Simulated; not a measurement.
# V_Al-V_O (0) in a 80-atom cell of Al2O3 (R-3c)

One charge state (0) of a complex in Al2O3 (R-3c), run in a cell of 80 host atoms with 1 Al and 1 O taken out.

Method: plane-wave PAW DFT, PBEsol; relaxation and single points of a defect supercell.

## Step 1: Set-up

The cell holds 78 atoms: 31 Al and 47 O. Cell: a = 10.278 Å, b = 10.278 Å, c = 10.278 Å, α = 55.3°, β = 55.3°, γ = 55.3°. It derives from Al2O3 (space group R-3c). Nearest the centre at fractional (0.526, 0.352, 0.449): O17 at 2.13 Å, O46 at 2.19 Å, Al51 at 2.24 Å, O19 at 2.24 Å, O25 at 2.24 Å, Al40 at 2.47 Å, Al52 at 2.69 Å, O15 at 2.75 Å.

Coordinates:

```xyz
78
Lattice="4.7733 2.7559 8.6752 -4.7733 2.7559 8.6752 0.0000 -5.5117 8.6752" Properties=species:S:1:pos:R:3 pbc="T T T"
Al    0.0000    0.0000    8.4317
Al    0.0000    0.0000    1.9253
Al    0.0000    0.0000    4.5811
O     0.9268   -1.3779    5.4220
O     1.6567    0.1137    7.5908
O    -1.6567   -0.1137    5.4220
O     0.7299    1.4916    5.4220
O    -0.7299   -1.4916    7.5908
O    -0.9268    1.3779    7.5908
Al    0.0000   -2.7559   12.7694
Al    0.0000   -2.7559   15.4252
Al    0.0000   -2.7559    6.2629
Al    0.0000   -2.7559    8.9188
O     0.9268   -4.1338    9.7597
O     1.6567   -2.6422   11.9285
O    -1.6567   -2.8696    9.7597
O     0.7299   -1.2642    9.7597
O    -0.7299   -4.2475   11.9285
O    -0.9268   -1.3779   11.9285
Al   -2.3867    1.3779   12.7694
Al   -2.3867    1.3779   15.4252
Al   -2.3867    1.3779    6.2629
Al   -2.3867    1.3779    8.9188
O    -1.4598    0.0000    9.7597
O    -0.7299    1.4916   11.9285
O    -4.0434    1.2642    9.7597
O    -1.6567    2.8696    9.7597
O    -3.1166   -0.1137   11.9285
O    -3.3135    2.7559   11.9285
Al   -2.3867   -1.3779   17.1070
Al   -2.3867   -1.3779   19.7628
Al   -2.3867   -1.3779   10.6005
Al   -2.3867   -1.3779   13.2564
O    -1.4598   -2.7559   14.0973
O    -0.7299   -1.2642   16.2661
O    -4.0434   -1.4916   14.0973
O    -1.6567    0.1137   14.0973
O    -3.1166   -2.8696   16.2661
O    -3.3135    0.0000   16.2661
Al    2.3867    1.3779   12.7694
Al    2.3867    1.3779   15.4252
Al    2.3867    1.3779    6.2629
Al    2.3867    1.3779    8.9188
O     3.3135    0.0000    9.7597
O     4.0434    1.4916   11.9285
O     0.7299    1.2642    9.7597
O     3.1166    2.8696    9.7597
O     1.4598    2.7559   11.9285
Al    2.3867   -1.3779   17.1070
Al    2.3867   -1.3779   19.7628
Al    2.3867   -1.3779   10.6005
Al    2.3867   -1.3779   13.2564
O     3.3135   -2.7559   14.0973
O     4.0434   -1.2642   16.2661
O     0.7299   -1.4916   14.0973
O     3.1166    0.1137   14.0973
O     1.6567   -2.8696   16.2661
O     1.4598    0.0000   16.2661
Al    0.0000    2.7559   17.1070
Al    0.0000    2.7559   19.7628
Al    0.0000    2.7559   10.6005
Al    0.0000    2.7559   13.2564
O     0.9268    1.3779   14.0973
O     1.6567    2.8696   16.2661
O    -1.6567    2.6422   14.0973
O     0.7299    4.2475   14.0973
O    -0.7299    1.2642   16.2661
O    -0.9268    4.1338   16.2661
Al    0.0000    0.0000   21.4446
Al    0.0000    0.0000   24.1004
Al    0.0000    0.0000   14.9382
Al    0.0000    0.0000   17.5940
O     0.9268   -1.3779   18.4349
O     1.6567    0.1137   20.6037
O    -1.6567   -0.1137   18.4349
O     0.7299    1.4916   18.4349
O    -0.7299   -1.4916   20.6037
O    -0.9268    1.3779   20.6037
```

Known beforehand: the electronic dielectric constant, (3.29, 3.29, 3.26), and the static one, (9.66, 9.66, 11.75), from a response run on this crystal (DFPT, PBEsol) at that run's own cell.

The cell's shortest repeat is 9.5 Å.

The total moment is held at 1 μB.

## Step 2: Geometry, PBEsol

Each atom starts 0.05 Å or so off its site in a random direction. Forces are taken at one point at (¼, ¼, ¼). The electron count is odd, so at least one spin is unpaired; this run locks the moment at 1 μB.

File q0_M1.relax/input.yaml:

```yaml
crystal:
  lattice:
    - [2.38665266, 1.37793456, 4.33762254]
    - [-2.38665266, 1.37793456, 4.33762254]
    - [0.0, -2.75586912, 4.33762254]
  atoms:
    - { symbol: Al, position: [0.6479532, 0.6479532, 0.6479532] }
    - { symbol: Al, position: [0.8520468, 0.8520468, 0.8520468] }
    - { symbol: Al, position: [0.1479532, 0.1479532, 0.1479532] }
    - { symbol: Al, position: [0.3520468, 0.3520468, 0.3520468] }
    - { symbol: O, position: [0.44416831, 0.05583169, 0.75] }
    - { symbol: O, position: [0.94416831, 0.25, 0.55583169] }
    - { symbol: O, position: [0.05583169, 0.75, 0.44416831] }
    - { symbol: O, position: [0.75, 0.44416831, 0.05583169] }
    - { symbol: O, position: [0.25, 0.55583169, 0.94416831] }
    - { symbol: O, position: [0.55583169, 0.94416831, 0.25] }
  supercell: [2, 2, 2]
  defects: [{ vacancy: 1 }, { vacancy: 48 }]
basis:
  ecutwfc: 420
  xc_grid: 2
hamiltonian:
  xc: pbesol
  pseudopotentials: { kind: paw, paw: { folder: soft_1 }, xc_functional: pbe }
kpoints:
  mp_grid: { grid: [1, 1, 1], shift: [0.25, 0.25, 0.25] }
magnetization:
  spin_polarized: true
  initial_magnetization: 1
  spin_locking: { lock_magnetization: hard }
scf:
  occupations: { method: fixed }
  max_iter: 80
output:
  forces: true
  charged_corrections:
    epsilon: [3.29, 3.29, 3.26]
    static_epsilon: [9.66, 9.66, 11.75]
    defect_position: [0.525512, 0.35197, 0.449054]
relax:
  f_tol: 0.02
  max_steps: 80
  random_displacement: { amplitude: 0.05, seed: 3603 }
checkpoint:
  write: "../q0_M1.relax.run"
  compress: false
  write_wavefunctions: true
  write_every: 100000
```

Command:

```console
$ dft run input.yaml --threads 4 --pin off --max-ram 7536MiB --backend cpu --events-out ev --progress --plain --runs-dir out
```

Numbers of over 12 decimals in the logs are rounded to 6 here.

Output:

```text
[... repeated set-up lines and file paths are left out, and long positions are rounded to six places ...]
Engine: dft, aarch64-unknown-linux-gnu
Pseudopotentials: kind: paw
Pseudopotential: Al, paw, valence charge 3, recommended cutoff 420 eV (normal), soft_1/Al.paw
Pseudopotential: O, paw, valence charge 6, recommended cutoff 420 eV (normal), soft_1/O.paw
Functional definition: PBEsol
  exchange = pbesol_x
  correlation = pbesol_c
Crystal: 78 atoms, lattice volume = 684.717 Å³
Basis set: ecut = 420 eV, 13355 PW (Γ), exchange–correlation on 144×144×144 points (8 copies of the dense FFT grid, shifted against one another)
Bands: 266, of which v1, the nominal top of the filled ones, is band 188 counted from 1 (187 counted from 0)
Symmetry: 1 space group operations
k-points: 1
Non-local potential: Al, projectors of the file, l = 0: 2, l = 1: 2, l = 2: 1
Non-local potential: O, projectors of the file, l = 0: 2, l = 1: 2, l = 2: 1
PAW form: soft (Blöchl's): semilocal exchange-correlation on the pseudo side does not see the compensation charge
PAW frozen core: Al, regenerated for the run's functional, and the local potential with it (the file was generated under x = pbe(κ = 0.804, μ = 0.219515), c = pbe(β = 0.066725))
PAW frozen core: O, regenerated for the run's functional, and the local potential with it (the file was generated under x = pbe(κ = 0.804, μ = 0.219515), c = pbe(β = 0.066725))
PAW one-centre angular grid: Al, 110 points (default); XC on 64 Gauss nodes
PAW one-centre angular grid: O, 110 points (default); XC on 64 Gauss nodes
Initial density: superposition of atomic densities (chi_scale 0.1, normalization cell, long waves kept (reshape's long-wave potential 0.18 eV rms))
Starting moments: Σ|m| = 1 μB on 78 of 78 sites
Initial wavefunctions: pseudopotential atomic-orbital guess
Functional: x = pbesol(κ = 0.804, μ = 0.123457), c = pbesol(β = 0.046)
SCF iter   1: F=—  HF=-42756.305824 eV  |F-HF|=—  |Δ(HF+E_count)|=         —  Δρ=5.88e-2 (↑5.88e-2 ↓5.88e-2)  dr2=9.31e1  dr2_m=3.20e-1  M=1.000 μB ∫|m|=1.020 μB  β_m=0.30  ethr=3.10e-3  ⟨swp⟩=5.0  Hψ=1602  notcnv=0  defer=152
preconditioner: auto → Resta (q_TF=auto, 2.468 Å⁻¹)  ε∞=3.3  [insulator: Δε(μ)=0.066 eV  Ē_g=17.993 eV  n_scr=174 (ndim 8)  ℏωp=27.5 eV  f_vac=0.000  ε∞_Penn≈3.3]
spin=Collinear: Resta preconditioning applied to the charge; magnetization (m = ρ↑ − ρ↓) channel mixes plain (no charge-response kernel on spin).
SCF iter   2: F=—  HF=-42736.757135 eV  |F-HF|=—  |Δ(HF+E_count)|=    1.95e1  Δρ=3.42e-2 (↑2.87e-2 ↓3.42e-2)  dr2=2.65e1  dr2_m=6.35e-1  M=1.000 μB ∫|m|=1.037 μB  β_m=0.43  ethr=3.10e-3  ⟨swp⟩=2.5  Hψ=907  notcnv=0  defer=153
SCF iter   3: F=—  HF=-42732.373375 eV  |F-HF|=—  |Δ(HF+E_count)|=    4.38e0  Δρ=3.07e-2 (↑1.63e-2 ↓3.07e-2)  dr2=1.13e1  dr2_m=6.55e-1  M=1.000 μB ∫|m|=1.211 μB  β_m=0.38  ethr=3.10e-3  ⟨swp⟩=3.0  Hψ=767  notcnv=0  defer=152
SCF iter   4: F=—  HF=-42730.494664 eV  |F-HF|=—  |Δ(HF+E_count)|=    1.88e0  Δρ=1.81e-2 (↑1.02e-2 ↓1.81e-2)  dr2=3.41e0  dr2_m=2.95e-1  M=1.000 μB ∫|m|=1.110 μB  β_m=0.66  ethr=3.01e-3  ⟨swp⟩=2.0  Hψ=707  notcnv=0  defer=152
SCF iter   5: F=—  HF=-42730.925210 eV  |F-HF|=—  |Δ(HF+E_count)|=   4.31e-1  Δρ=2.77e-2 (↑1.31e-2 ↓2.77e-2)  dr2=1.54e1  dr2_m=4.55e-1  M=1.000 μB ∫|m|=2.178 μB  β_m=0.48  ethr=9.10e-4  ⟨swp⟩=3.0  Hψ=769  notcnv=0  defer=153  recentre
SCF iter   6: F=—  HF=-42730.140108 eV  |F-HF|=—  |Δ(HF+E_count)|=   7.85e-1  Δρ=1.09e-2 (↑4.50e-3 ↓1.09e-2)  dr2=1.52e0  dr2_m=1.27e-1  M=1.000 μB ∫|m|=1.135 μB  β_m=0.41  ethr=9.10e-4  ⟨swp⟩=2.5  Hψ=761  notcnv=0  defer=153
SCF iter   7: F=—  HF=-42729.967978 eV  |F-HF|=—  |Δ(HF+E_count)|=   1.72e-1  Δρ=7.00e-3 (↑1.89e-3 ↓7.00e-3)  dr2=6.35e-1  dr2_m=6.50e-2  M=1.000 μB ∫|m|=1.176 μB  β_m=0.41  ethr=4.05e-4  ⟨swp⟩=2.0  Hψ=570  notcnv=0  defer=153
SCF iter   8: F=—  HF=-42729.993125 eV  |F-HF|=—  |Δ(HF+E_count)|=   2.51e-2  Δρ=1.52e-2 (↑1.46e-3 ↓1.52e-2)  dr2=1.94e0  dr2_m=3.40e-1  M=1.000 μB ∫|m|=1.190 μB  β_m=0.37  ethr=1.69e-4  ⟨swp⟩=2.0  Hψ=543  notcnv=0  defer=153  recentre
SCF iter   9: F=—  HF=-42729.967566 eV  |F-HF|=—  |Δ(HF+E_count)|=   2.56e-2  Δρ=8.23e-3 (↑9.01e-4 ↓8.23e-3)  dr2=6.85e-1  dr2_m=1.01e-1  M=1.000 μB ∫|m|=1.221 μB  β_m=0.49  ethr=1.69e-4  ⟨swp⟩=2.0  Hψ=675  notcnv=0  defer=153
SCF iter  10: F=—  HF=-42729.938819 eV  |F-HF|=—  |Δ(HF+E_count)|=   2.87e-2  Δρ=5.06e-3 (↑4.96e-4 ↓5.06e-3)  dr2=2.31e-1  dr2_m=3.83e-2  M=1.000 μB ∫|m|=1.266 μB  β_m=0.46  ethr=1.69e-4  ⟨swp⟩=1.0  Hψ=548  notcnv=0  defer=153
SCF iter  11: F=—  HF=-42729.935446 eV  |F-HF|=—  |Δ(HF+E_count)|=   3.37e-3  Δρ=4.77e-3 (↑4.65e-4 ↓4.77e-3)  dr2=2.10e-1  dr2_m=3.42e-2  M=1.000 μB ∫|m|=1.280 μB  β_m=0.47  ethr=6.16e-5  ⟨swp⟩=2.0  Hψ=391  notcnv=0  defer=151
SCF iter  12: F=—  HF=-42729.963179 eV  |F-HF|=—  |Δ(HF+E_count)|=   2.77e-2  Δρ=1.45e-2 (↑3.80e-4 ↓1.45e-2)  dr2=1.73e0  dr2_m=3.29e-1  M=1.000 μB ∫|m|=1.248 μB  β_m=0.74  ethr=5.59e-5  ⟨swp⟩=2.0  Hψ=539  notcnv=0  defer=153  recentre
SCF iter  13: F=—  HF=-42729.932795 eV  |F-HF|=—  |Δ(HF+E_count)|=   3.04e-2  Δρ=3.52e-3 (↑1.10e-4 ↓3.52e-3)  dr2=1.04e-1  dr2_m=1.97e-2  M=1.000 μB ∫|m|=1.313 μB  β_m=0.69  ethr=5.59e-5  ⟨swp⟩=2.0  Hψ=538  notcnv=0  defer=153
SCF iter  14: F=—  HF=-42729.931178 eV  |F-HF|=—  |Δ(HF+E_count)|=   1.62e-3  Δρ=1.54e-3 (↑1.48e-4 ↓1.54e-3)  dr2=1.95e-2  dr2_m=3.67e-3  M=1.000 μB ∫|m|=1.303 μB  β_m=0.61  ethr=2.78e-5  ⟨swp⟩=2.0  Hψ=468  notcnv=0  defer=152
SCF iter  15: F=—  HF=-42729.930946 eV  |F-HF|=—  |Δ(HF+E_count)|=   2.32e-4  Δρ=7.20e-4 (↑6.08e-5 ↓7.20e-4)  dr2=4.34e-3  dr2_m=8.13e-4  M=1.000 μB ∫|m|=1.334 μB  β_m=0.56  ethr=5.21e-6  ⟨swp⟩=2.0  Hψ=406  notcnv=0  defer=152
SCF iter  16: F=—  HF=-42729.931530 eV  |F-HF|=—  |Δ(HF+E_count)|=   5.84e-4  Δρ=1.51e-3 (↑3.48e-5 ↓1.51e-3)  dr2=1.87e-2  dr2_m=3.65e-3  M=1.000 μB ∫|m|=1.334 μB  β_m=0.78  ethr=1.16e-6  ⟨swp⟩=1.5  Hψ=388  notcnv=0  defer=148  recentre
SCF iter  17: F=—  HF=-42729.931310 eV  |F-HF|=—  |Δ(HF+E_count)|=   2.20e-4  Δρ=2.37e-4 (↑3.38e-5 ↓2.37e-4)  dr2=5.11e-4  dr2_m=8.18e-5  M=1.000 μB ∫|m|=1.337 μB  β_m=0.58  ethr=1.16e-6  ⟨swp⟩=1.5  Hψ=468  notcnv=0  defer=149
SCF iter  18: F=—  HF=-42729.931300 eV  |F-HF|=—  |Δ(HF+E_count)|=   9.94e-6  Δρ=2.29e-4 (↑1.80e-5 ↓2.29e-4)  dr2=4.27e-4  dr2_m=8.50e-5  M=1.000 μB ∫|m|=1.339 μB  β_m=0.71  ethr=1.36e-7  ⟨swp⟩=2.0  Hψ=675  notcnv=0  defer=152
SCF iter  19: F=—  HF=-42729.931298 eV  |F-HF|=—  |Δ(HF+E_count)|=   1.54e-6  Δρ=5.77e-5 (↑1.24e-5 ↓5.77e-5)  dr2=2.72e-5  dr2_m=5.37e-6  M=1.000 μB ∫|m|=1.344 μB  β_m=0.64  ethr=1.14e-7  ⟨swp⟩=1.0  Hψ=384  notcnv=0  defer=152
[...]
relax step   4: F+E_penalty+E_count = -42735.57995330 eV  Δ(F+E_penalty+E_count) = -3.043e-1 eV  max|allowed force component| = 3.646e-1 eV/Å  Δτ_max = 0.1484 Å  (13 SCF iters, dr2 threshold 1.00e-4 eV, accepted)
relax step   5: F+E_penalty+E_count = -42735.62556796 eV  Δ(F+E_penalty+E_count) = -4.561e-2 eV  max|allowed force component| = 7.099e-2 eV/Å  Δτ_max = 0.0323 Å  (14 SCF iters, dr2 threshold 1.48e-5 eV, accepted)
relax step   6: F+E_penalty+E_count = -42735.62768480 eV  Δ(F+E_penalty+E_count) = -2.117e-3 eV  max|allowed force component| = 3.693e-2 eV/Å  Δτ_max = 0.0039 Å  (13 SCF iters, accepted)
SCF iter   1: F=—  HF=-42735.627790 eV  |F-HF|=—  |Δ(HF+E_count)|=         —  Δρ=8.00e-4 (↑6.12e-5 ↓8.00e-4)  dr2=5.98e-3  dr2_m=9.93e-4  M=1.000 μB ∫|m|=1.090 μB  β_m=0.30  ethr=5.73e-6  ⟨swp⟩=4.0  Hψ=668  notcnv=0  defer=153
SCF iter   2: F=—  HF=-42735.628363 eV  |F-HF|=—  |Δ(HF+E_count)|=   5.73e-4  Δρ=1.51e-3 (↑1.64e-4 ↓1.51e-3)  dr2=2.39e-2  dr2_m=3.02e-3  M=1.000 μB ∫|m|=1.088 μB  β_m=0.20  ethr=1.60e-6  ⟨swp⟩=2.0  Hψ=832  notcnv=0  defer=148  recentre
SCF iter   3: F=—  HF=-42735.627526 eV  |F-HF|=—  |Δ(HF+E_count)|=   8.37e-4  Δρ=2.07e-4 (↑5.36e-5 ↓2.07e-4)  dr2=3.42e-4  dr2_m=8.28e-5  M=1.000 μB ∫|m|=1.089 μB  β_m=0.27  ethr=1.60e-6  ⟨swp⟩=2.0  Hψ=668  notcnv=0  defer=148
SCF iter   4: F=—  HF=-42735.627517 eV  |F-HF|=—  |Δ(HF+E_count)|=   8.97e-6  Δρ=5.44e-5 (↑4.15e-5 ↓5.44e-5)  dr2=3.74e-5  dr2_m=5.95e-6  M=1.000 μB ∫|m|=1.089 μB  β_m=0.29  ethr=9.12e-8  ⟨swp⟩=2.0  Hψ=672  notcnv=0  defer=148
SCF iter   5: F=—  HF=-42735.627957 eV  |F-HF|=—  |Δ(HF+E_count)|=   4.40e-4  Δρ=7.30e-5 (↑2.27e-5 ↓7.30e-5)  dr2=6.01e-5  dr2_m=6.53e-6  M=1.000 μB ∫|m|=1.089 μB  β_m=0.23  ethr=9.99e-9  ⟨swp⟩=2.0  Hψ=674  notcnv=0  defer=148
SCF iter   6: F=—  HF=-42735.627956 eV  |F-HF|=—  |Δ(HF+E_count)|=   8.41e-7  Δρ=7.31e-5 (↑1.30e-5 ↓7.31e-5)  dr2=5.12e-5  dr2_m=6.85e-6  M=1.000 μB ∫|m|=1.089 μB  β_m=0.34  ethr=9.99e-9  ⟨swp⟩=2.0  Hψ=530  notcnv=0  defer=148
SCF iter   7: F=—  HF=-42735.627954 eV  |F-HF|=—  |Δ(HF+E_count)|=   2.42e-6  Δρ=1.95e-5 (↑4.16e-6 ↓1.95e-5)  dr2=4.09e-6  dr2_m=6.26e-7  M=1.000 μB ∫|m|=1.089 μB  β_m=0.50  ethr=9.99e-9  ⟨swp⟩=2.0  Hψ=667  notcnv=0  defer=148
SCF iter   8: F=—  HF=-42735.627954 eV  |F-HF|=—  |Δ(HF+E_count)|=   1.04e-7  Δρ=1.35e-5 (↑1.58e-6 ↓1.35e-5)  dr2=1.92e-6  dr2_m=2.70e-7  M=1.000 μB ∫|m|=1.089 μB  β_m=0.49  ethr=1.09e-9  ⟨swp⟩=1.0  Hψ=384  notcnv=0  defer=148
SCF iter   9: F=—  HF=-42735.627954 eV  |F-HF|=—  |Δ(HF+E_count)|=   7.02e-8  Δρ=5.95e-6 (↑5.15e-7 ↓5.95e-6)  dr2=3.56e-7  dr2_m=5.11e-8  M=1.000 μB ∫|m|=1.089 μB  β_m=0.53  ethr=5.13e-10  ⟨swp⟩=1.5  Hψ=385  notcnv=0  defer=148
iter 10 did not close the SCF: its close was put off for a magnetic moment that had not settled (scf_convergence_deferred on its scf_iter line)
SCF iter  10: F=-42735.627954 eV  HF=-42735.627954 eV  |F-HF|=3.54e-9  |Δ(HF+E_count)|=   1.70e-8  Δρ=7.44e-7 (↑3.05e-7 ↓7.44e-7)  dr2=6.12e-9  dr2_m=8.67e-10  M=1.000 μB ∫|m|=1.089 μB  β_m=0.55  ethr=2.67e-11  ⟨swp⟩=2.0  Hψ=1389  notcnv=0
SCF iter  11: F=-42735.627954 eV  HF=-42735.627954 eV  |F-HF|=4.10e-9  |Δ(HF+E_count)|=  2.33e-10  Δρ=6.75e-7 (↑2.23e-7 ↓6.75e-7)  dr2=5.39e-9  dr2_m=5.00e-10  M=1.000 μB ∫|m|=1.089 μB  ethr=1.63e-12  ⟨swp⟩=1.0  Hψ=1216  notcnv=0
SCF 7 converged in 11 iterations: F = -42735.627954 eV  dr2 = 5.39e-9
relax step   7: F+E_penalty+E_count = -42735.62795367 eV  Δ(F+E_penalty+E_count) = -2.689e-4 eV  max|allowed force component| = 1.122e-2 eV/Å  Δτ_max = 0.0018 Å  (11 SCF iters, accepted)
NSCF: frozen V_eff on 1 k-points
the band table was solved once a step of the walk had ended and its energy, with any forces and stress, was formed, with the checks that follow a solve (2782 applications of the Hamiltonian). They found nothing against the state; [...]
SCF converged after 11 iterations
Stability checked in part: among states of this total moment the steps that led to this state did not find it unstable. No probe was made; neither looks for a lower state of another moment (fixed_total_moment; see scf.lower_state_search)
Magnetization: 1.0000 μB (188.0000 up, 187.0000 down)
Absolute magnetization: 1.0897 μB (∫|ρ↑−ρ↓|, with the PAW one-centre terms)
Spin contamination: 0.0016 ħ² per cell (⟨S²⟩ above its minimum at these occupations)
Per-site moments (μB) at R_I (Å): [(-0.000410774, 0.764537), (-6.0854365847446607e-5, 0.760741), (-2.920053866638858e-6, 0.758356), [... 75 left out ...]
Free energy (F): -42735.627954 eV
Harris-Foulkes:  -42735.627954 eV  (|F-HF|=4.10e-9)
Internal energy: -42735.627954 eV  (E = F + TS)
E sigma→0 (E₀):  -42735.627954 eV
Fermi energy:    7.626763 (↑ 7.492738, ↓ 7.626763) eV
--- Per-component energies (eV) ---
  E_band       = 305.244539
  E_kinetic    = 8885.478495
  E_local      = -16162.772024  (includes V_loc(G=0)·N_el)
  E_nonlocal   = 2768.466253
  E_hartree    = 6138.167376
  E_xc         = -4564.899189
  E_vxc        = -5284.642112  (∫ρ·V_xc dr)
  E_paw        = -21564.442762  (= ΣΔE_a)
  E_vpaw       = -2177.657819  (= ΣTr[D̂ρ^β])
  E_aug_tail   = 0.037163  (compensation charges beyond the density's cutoff)
  E_ewald      = -18237.915109
  E_core_change = 2.251843  (= ΣΔE_core)
  E_smearing   = -0.000000  (= −TS)
  E_closure    = -0.000000  (closes the sum)
  Σ components = -42735.627954   (vs F -42735.627954, Δ=0.00e0)
--- Forces (eV/Å), atoms counted from 1 ---
  atom   1  Al    -0.00725267     0.00315231     0.00825475
  atom   2  Al     0.00028293    -0.00163157    -0.00103526
  [... 12 atoms left out ...]
  atom  15  O     -0.00039655    -0.00061336     0.00339234
  [... 1 atom left out ...]
  atom  17  O      0.00199785    -0.00279614     0.00391477
  [... 1 atom left out ...]
  atom  19  O     -0.00427467    -0.00060666    -0.00153862
  [... 4 atoms left out ...]
  atom  24  O      0.00470119     0.00567780    -0.00242061
  atom  25  O     -0.00341155    -0.00122907     0.00134224
  [... 14 atoms left out ...]
  atom  40  Al    -0.00230983    -0.00106349     0.00021601
  [... 5 atoms left out ...]
  atom  46  O      0.00374271    -0.00096346     0.00008618
  [... 1 atom left out ...]
  atom  48  O     -0.00369440     0.00324525    -0.00054880
  [... 2 atoms left out ...]
  atom  51  Al    -0.00241162     0.00143517    -0.00340002
  atom  52  Al     0.00563430     0.00120519    -0.00218987
  [... 26 atoms left out ...]
  max |Σ_I F_I| component: 1.68e-5 eV/Å
--- Band table (eV) ---
  k-point 0 ↑: bands = ["-11.9592", "-11.4406", "-11.1654", "-11.0058", [... 258 left out ...] "20.0760", "20.1130", "20.1442", "20.1712"]
  k-point 0 ↓: bands = ["-11.9463", "-11.4291", "-11.1596", "-10.9964", [... 258 left out ...] "20.0852", "20.1206", "20.1535", "20.1775"]
--- Relaxed structure (7 steps of the walk, 7 accepted, 0 SCFs on fresh bases) ---
  F+E_penalty+E_count = -42735.62795367 eV   max|allowed force component| = 1.122e-2 eV/Å
  atoms:
    - { symbol: Al, position: [0.332259, 0.330879, 0.332083] }
    - { symbol: Al, position: [0.073568, 0.075135, 0.072852] }
    [... 12 atoms left out ...]
    - { symbol: O, position: [0.476675, 0.129905, 0.766335] }
    [... 1 atom left out ...]
    - { symbol: O, position: [0.373150, 0.207421, 0.534426] }
    [... 1 atom left out ...]
    - { symbol: O, position: [0.261662, 0.479054, 0.637928] }
    [... 4 atoms left out ...]
    - { symbol: O, position: [0.206864, 0.532004, 0.371961] }
    - { symbol: O, position: [0.476188, 0.640815, 0.262078] }
    [... 14 atoms left out ...]
    - { symbol: Al, position: [0.850083, 0.333141, 0.304491] }
    [... 5 atoms left out ...]
    - { symbol: O, position: [0.534326, 0.368622, 0.214485] }
    [... 1 atom left out ...]
    - { symbol: O, position: [0.780384, 0.469177, 0.126168] }
    [... 2 atoms left out ...]
    - { symbol: Al, position: [0.559720, 0.063285, 0.581624] }
    - { symbol: Al, position: [0.679279, 0.166526, 0.694180] }
    [... 26 atoms left out ...]
```

Run time: 5 min. Hardware: 4 threads of Arm Neoverse N1, shared host; peak memory 2.2 GiB.

The steps of the relaxation:

| step | energy less that of the first step (eV) | largest force component (eV/Å) |
| --- | --- | --- |
| 1 | 0.0000 | 4.1889 |
| 2 | -3.5549 | 2.8480 |
| 3 | -5.3444 | 0.9510 |
| 4 | -5.6487 | 0.3646 |
| 5 | -5.6943 | 0.0710 |
| 6 | -5.6964 | 0.0369 |
| 7 | -5.6967 | 0.0112 |

The atoms that moved most (Å, from the sites as typed, ahead of the random displacement, the mean shift of all atoms taken out):

| atom | dx | dy | dz | length |
| --- | --- | --- | --- | --- |
| Al40 | 0.079 | 0.206 | 0.137 | 0.260 |
| Al1 | 0.005 | -0.001 | 0.202 | 0.202 |
| Al51 | -0.019 | -0.109 | -0.150 | 0.186 |
| Al52 | 0.059 | -0.115 | 0.103 | 0.166 |
| O25 | -0.058 | 0.144 | 0.035 | 0.159 |
| O24 | -0.094 | -0.012 | -0.123 | 0.155 |
| O19 | -0.113 | -0.095 | 0.032 | 0.151 |
| O17 | 0.059 | -0.080 | -0.087 | 0.132 |

The largest force component ends at 0.0112 eV/Å, within the tolerance of 0.02 eV/Å. The energy fell by 5.70 eV, counted from the randomly displaced start.

Neighbours of the ideal centre at the end:

```csv
atom,distance (Å)
O17,2.243
O46,2.269
Al51,2.355
O25,2.382
O19,2.387
O15,2.659
Al40,2.707
Al52,2.849
O55,2.864
```

(Part 1 of 2 ends here.)

[Logs are printed without paths, hosts, clocks, repeated set-up lines and the standing remarks that a program may print on its own settings, such as how far it seeks lower states.]

[Hosts, paths, dates, database ids (printed as entryN), source tags and the programs' standing remarks are cut or masked in the printed files.]

[A defect's name tells the site on which it was built; relaxed atoms can leave that site.]

[For some hosts the program warned that the k-mesh of the response run may be too coarse for force constants and the static dielectric constant; such warnings are not shown here.]
